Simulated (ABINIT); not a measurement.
# ZrZnF6 (Fm-3m): changed settings of a GW run in ABINIT

A base run on ZrZnF6 (Fm-3m), then changed inputs.

Program: ABINIT 10.8.3. Level of theory: LDA and many-body steps on it, plane waves. Results are calculated unless marked as measured.

Report form: the programs' logs are mostly left out.

## Step 1: The starting structure

Symmetry: Fm-3m, No. 225, cubic system. Conventional cell: a = 8.058 Å, b = 8.058 Å, c = 8.058 Å, α = 90.00°, β = 90.00°, γ = 90.00°. Nearest to Zr lie 6 F at 2.01 Å. Zn has 6 F at 2.02 Å nearest. F has 1 Zr at 2.01 Å and 1 Zn at 2.02 Å nearest. Farther neighbours and most contacts between anions are not listed.

Structure file:

```cif
data_structure
_symmetry_space_group_name_H-M 'P 1'
_symmetry_Int_Tables_number 1
_cell_length_a 5.6977
_cell_length_b 5.6977
_cell_length_c 5.6977
_cell_angle_alpha 60.000
_cell_angle_beta 60.000
_cell_angle_gamma 60.000
_cell_volume 130.79
loop_
_atom_site_label
_atom_site_type_symbol
_atom_site_fract_x
_atom_site_fract_y
_atom_site_fract_z
_atom_site_occupancy
Zr1 Zr 0.00000 0.00000 0.00000 1
Zn2 Zn 0.50000 0.50000 0.50000 1
F3 F 0.75014 0.24986 0.24986 1
F4 F 0.24986 0.75014 0.75014 1
F5 F 0.24986 0.75014 0.24986 1
F6 F 0.75014 0.24986 0.75014 1
F7 F 0.24986 0.24986 0.75014 1
F8 F 0.75014 0.75014 0.24986 1
```

The cell and positions are those that the Materials Project relaxed with its own functionals (PBE, PBE+U or r2SCAN), kept fixed.

## Step 2: Screening, 2×2×2 mesh, 81 bands, screening to 87.1 eV

This step: ABINIT 10.8.3; RPA screening on LDA, plane waves, norm-conserving pseudopotentials.

The RPA dielectric matrix is built and inverted for each q.

Input file run.abi:

```
acell 3*1.0 Angstrom
rprim 
  -0.000000000000 4.028896100000 4.028896100000
  4.028896100000 -0.000000000000 4.028896100000
  4.028896100000 4.028896100000 -0.000000000000
ntypat 3
znucl 40 30 9
natom 8
typat 1 2 3 3 3 3 3 3
xred 
  0.000000000000 0.000000000000 0.000000000000
  0.500000000000 0.500000000000 0.500000000000
  0.750139860000 0.249860140000 0.249860140000
  0.249860140000 0.750139860000 0.750139860000
  0.249860140000 0.750139860000 0.249860140000
  0.750139860000 0.249860140000 0.750139860000
  0.249860140000 0.249860140000 0.750139860000
  0.750139860000 0.750139860000 0.249860140000
pp_dirpath "pseudos"
pseudos "Zr.upf, Zn.upf, F.upf"
ecut 36
ngkpt 2 2 2
nshiftk 1
shiftk 0 0 0
kptopt 1
chksymbreak 0
istwfk *1
occopt 1
irdwfk 1
optdriver 3
nband 81
ecuteps 3.2
inclvkb 2
awtr 1
symchi 1
indata_prefix "in"
outdata_prefix "out"
tmpdata_prefix "tmp"
```

On the command line:

```
$ OMP_NUM_THREADS=1 mpirun -n 4 abinit run.abi > log
```

Wall time 21 s (4 MPI ranks of Arm Neoverse V1, shared host); peak memory 1.4 GiB.

This step gave:

```yaml
eps_infinity_with_local_fields_on_this_mesh_along_the_program_s_q_direction: 2.15
the_same_without_local_fields: 2.282
plasma_frequency: 27.93 eV
plane_waves_in_the_screening_matrix: 259
```

Local fields lower ε∞ by 6 %. On a Γ-centred mesh this coarse the value itself is usually too large, while a short band sum pulls it down.

## Step 3: Base

The self-energy is evaluated for the states that the input lists, and the levels follow from it, in one-shot runs by the linearised quasiparticle equation.

This step: G0W0 on LDA, plane waves, norm-conserving pseudopotentials.

Changes to run.abi since step 2:

```diff
@@ -29,8 +29,17 @@
 irdwfk 1
-optdriver 3
+optdriver 4
 nband 81
+gwcalctyp 0
+ecutsigx 36
+symsigma 1
+nkptgw 2
+kptgw 
+  0.5000000000 0.0000000000 0.0000000000
+  0.0000000000 0.0000000000 0.0000000000
+bdgw 
+  36 40
+  35 41
 ecuteps 3.2
-inclvkb 2
-awtr 1
-symchi 1
+irdscr 1
+ppmodel 1
 indata_prefix "in"
```

It took 8.6 s on 4 MPI ranks; peak memory 1.1 GiB.

This step gave:

* G0W0 gap on the points computed: 10.78 eV
* starting gap on the mesh: 6.305 eV
* k of the valence top: 0.5, 0, 0
* k of the conduction bottom: 0, 0, 0
* Z at the valence top: 0.814
* Z at the conduction bottom: 0.886
* least direct G0W0 gap on the computed points: 10.81 eV

The gap on the mesh goes from 6.31 eV to 10.78 eV, a correction of +4.47 eV.

## Step 4: Broadening of the poles

Changes to run.abi since step 3:

```diff
@@ -44,2 +44,3 @@
 ppmodel 1
+zcut 0.5 eV
 indata_prefix "in"
```

Wall time 8.8 s (4 MPI ranks); peak memory 1.1 GiB; 35 s of CPU time.

Numbers from this step:

```
G0W0 gap on the points computed              : 10.78 eV
starting gap on the mesh                     : 6.305 eV
k of the valence top                         : 0.5, 0, 0
k of the conduction bottom                   : 0, 0, 0
Z at the valence top                         : 0.814
Z at the conduction bottom                   : 0.886
least direct G0W0 gap on the computed points : 10.81 eV
```

Against G0W0 in ABINIT (2×2×2 mesh, 81 bands, screening to 87.1 eV, Godby-Needs plasmon pole), the gap moves by +0.000 eV.

## Step 5: Fewer bands in the self-energy

Changes to run.abi since step 4:

```diff
@@ -30,3 +30,3 @@
 optdriver 4
-nband 81
+nband 43
 gwcalctyp 0
@@ -44,3 +44,2 @@
 ppmodel 1
-zcut 0.5 eV
 indata_prefix "in"
```

Run time: 7.1 s. Hardware: 4 MPI ranks; peak memory 1.1 GiB.

Numbers from this step:

| Quantity | Value |
| --- | --- |
| G0W0 gap on the points computed | 11.44 eV |
| starting gap on the mesh | 6.305 eV |
| k of the valence top | 0, 0, 0 |
| k of the conduction bottom | 0, 0, 0 |
| Z at the valence top | 0.798 |
| Z at the conduction bottom | 0.909 |
| least direct G0W0 gap on the computed points | 11.44 eV |

## Step 6: No symmetry in the self-energy

Changes to run.abi since step 5:

```diff
@@ -30,6 +30,6 @@
 optdriver 4
-nband 43
+nband 81
 gwcalctyp 0
 ecutsigx 36
-symsigma 1
+symsigma 0
 nkptgw 2
```

The job ended after 16 s (4 MPI ranks; peak memory 1.4 GiB).

Numbers from this step:

| Quantity | Value |
| --- | --- |
| G0W0 gap on the points computed | 10.78 eV |
| starting gap on the mesh | 6.305 eV |
| k of the valence top | 0.5, 0, 0 |
| k of the conduction bottom | 0, 0, 0 |
| least direct G0W0 gap on the computed points | 10.81 eV |

Against G0W0 in ABINIT (2×2×2 mesh, 81 bands, screening to 87.1 eV, Godby-Needs plasmon pole), the gap moves by +0.000 eV.

## Step 7: Exchange cutoff

Changes to run.abi since step 6:

```diff
@@ -32,4 +32,4 @@
 gwcalctyp 0
-ecutsigx 36
-symsigma 0
+ecutsigx 10.8
+symsigma 1
 nkptgw 2
```

Elapsed: 8.1 s, on 4 MPI ranks; peak memory 0.86 GiB.

Numbers from this step:

```yaml
g0w0_gap_on_the_points_computed: 8.608 eV
starting_gap_on_the_mesh: 6.305 eV
k_of_the_valence_top: 0.5, 0, 0
k_of_the_conduction_bottom: 0, 0, 0
z_at_the_valence_top: 0.814
z_at_the_conduction_bottom: 0.886
least_direct_g0w0_gap_on_the_computed_points: 9.654 eV
```

## Step 8: Point off the mesh

Changes to run.abi since step 7:

```diff
@@ -32,11 +32,9 @@
 gwcalctyp 0
-ecutsigx 10.8
+ecutsigx 36
 symsigma 1
-nkptgw 2
+nkptgw 1
 kptgw 
-  0.5000000000 0.0000000000 0.0000000000
-  0.0000000000 0.0000000000 0.0000000000
+  0.137 0.291 0
 bdgw 
-  36 40
-  35 41
+  37 38
 ecuteps 3.2
```

Wall time 2.9 s (4 MPI ranks); peak memory 0.06 GiB.

The run stopped with an error after 2.9 s.

The program's words: k-point [ 1.3700E-01,  2.9100E-01,  0.0000E+00]  not in the list of k points treated in the preparatory SCF run. Change kptgw, or shiftk of previous run.

The fault put into this input: point off the mesh.

## Step 9: More bands than the file holds

Changes to run.abi since step 8:

```diff
@@ -30,3 +30,3 @@
 optdriver 4
-nband 81
+nband 243
 gwcalctyp 0
@@ -34,7 +34,9 @@
 symsigma 1
-nkptgw 1
+nkptgw 2
 kptgw 
-  0.137 0.291 0
+  0.5000000000 0.0000000000 0.0000000000
+  0.0000000000 0.0000000000 0.0000000000
 bdgw 
-  37 38
+  36 40
+  35 41
 ecuteps 3.2
```

The job ended after 2.9 s (4 MPI ranks; peak memory 0.06 GiB).

The run stopped with an error after 2.9 s.

The program's words: Number of bands stored WFK file is less than required. WFK mband: 89, self-energy nband: 243

The fault put into this input: more bands than the file holds.

## Step 10: The runs together

Times are wall times on 4 MPI ranks of Arm Neoverse V1, shared host, good to a factor of about two. A run's time includes the screening step that it read.

```csv
run,mesh,bands,screening cutoff (eV),DFT gap (eV),gap on the mesh (eV),direct (eV),ε∞ used,time
base,2×2×2,81,87.1,6.305,10.779,10.806,2.15,29 s
broadening of the poles,2×2×2,81,87.1,6.305,10.779,10.806,2.15,30 s
fewer bands in the self-energy,2×2×2,43,87.1,6.305,11.436,11.436,2.15,28 s
no symmetry in the self-energy,2×2×2,81,87.1,6.305,10.779,10.806,2.15,37 s
exchange cutoff,2×2×2,81,87.1,6.305,8.608,9.654,2.15,29 s
```

## Step 11: Outcome

```json
{"base": "10.779 eV", "broadening of the poles": "10.779 eV", "fewer bands in the self-energy": "11.436 eV", "no symmetry in the self-energy": "10.779 eV", "exchange cutoff": "8.608 eV", "known limits": "not at the basis limit; d shell near the gap, gap tends to lie low; no spin-orbit coupling; coarse k mesh"}
```

**Reading.** Broadening of the poles: no change against base (keys changed: zcut). Fewer bands in the self-energy: +0.657 eV against base (keys changed: nband). No symmetry in the self-energy: no change against base (keys changed: symsigma). Exchange cutoff: −2.171 eV against base (keys changed: ecutsigx). Bands and cutoff are finite, so the gap is not at the basis limit. The miss can reach some tenths of an eV and take either sign; the mesh is an error of its own. In the G0W0 runs levels were corrected at 2 k points alone, so a gap called «on the mesh» is the least over those, and an edge elsewhere would be missed. The 2×2×2 mesh is coarse for this cell, which bears on the long-range parts of exchange and screening. A d shell, filled or nearly so, lies near the gap. One-shot GW converges very slowly in bands there, not always from below, and on a semilocal start the gap tends to come out low; starts rich in exact exchange can overshoot instead. The many-body steps are scalar-relativistic: spin-orbit coupling is not in them.

[Paths, hosts, dates, memory and timing lines, banners, echoed tables and standing remarks are left out of the program output.]

[Logs are printed without paths, hosts, clocks, repeated set-up lines and the standing remarks that a program may print on its own settings, such as how far it seeks lower states.]

[Runs of the session that timed out or met a known fault of the program may be left out.]

[Hosts, paths, dates, database ids (printed as entryN), source tags and the programs' standing remarks are cut or masked in the printed files.]

[G0W0 gaps are taken among the corrected bands and points alone; a level outside them can change the order at an edge.]

[Where the unnamed code stands beside ABINIT at settings called matched, ABINIT's density can come from a denser mesh and the files from another edition; pairs whose starting gaps differed by over 0.03 eV were left out, so agreement reads better than it is.]
